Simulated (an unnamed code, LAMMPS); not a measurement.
## Glassy 69CaO-31Al2O3 (mol %) (141 atoms): a reference run and its variants

Density of this cell: 3.28 g/cm³. The cell holds 141 atoms: 33 Ca, 30 Al and 78 O. Cell: a = 11.966 Å, b = 11.966 Å, c = 11.966 Å, α = 90.0°, β = 90.0°, γ = 90.0°. 141 atoms (33 Ca, 30 Al, 78 O) placed at random at 3.31 g/cm³, melted at 4000 K for 10 ps at fixed volume with the Morse and Coulomb pair potential with partial charges (Pedone, Malavasi, Menziani, Cormack and Segre, J. Phys. Chem. B 110, 11780 (2006)). Quenched from 4000 K to 300 K at 30 K/ps and fixed volume, held 10 ps at zero pressure, then minimised at fixed cell.

Geometry: as in the input.

Reference run: Kohn-Sham DFT, PBE, PAW (set soft_2), plane waves (unnamed code), cutoff 420 eV, Γ point, fixed occupations.

| Item | Value |
| --- | --- |
| r.m.s. force component | 0.6621 eV/Å |
| pressure | 5.173 GPa |
| gap (highest filled to lowest empty level) | 3.749 eV |
| SCF cycles | 10 |
| time | 9.7 s on 8 threads of AMD EPYC 9R45, shared host |

Variants, in no order:
A. functional HSE06
B. rPW86 exchange with PBE correlation+rVV10
C. cutoff 200 eV
D. norm-conserving potentials (1240 eV)
E. k-mesh 2×2×2

Q: Order the variants from the smallest to the largest r.m.s. change of the forces.

E, D, B, A, C.

| variant | Δ force, r.m.s. (meV/Å) | share of r.m.s. force (%) |
| --- | --- | --- |
| E. k-mesh 2×2×2 | 1.86 | 0.281 |
| D. norm-conserving potentials (1240 eV) | 9.46 | 1.43 |
| B. rPW86 exchange with PBE correlation+rVV10 | 36.8 | 5.56 |
| A. functional HSE06 | 112 | 16.9 |
| C. cutoff 200 eV | 465 | 70.2 |

[Hosts, paths, dates, database ids (printed as entryN), source tags and the programs' standing remarks are cut or masked in the printed files.]
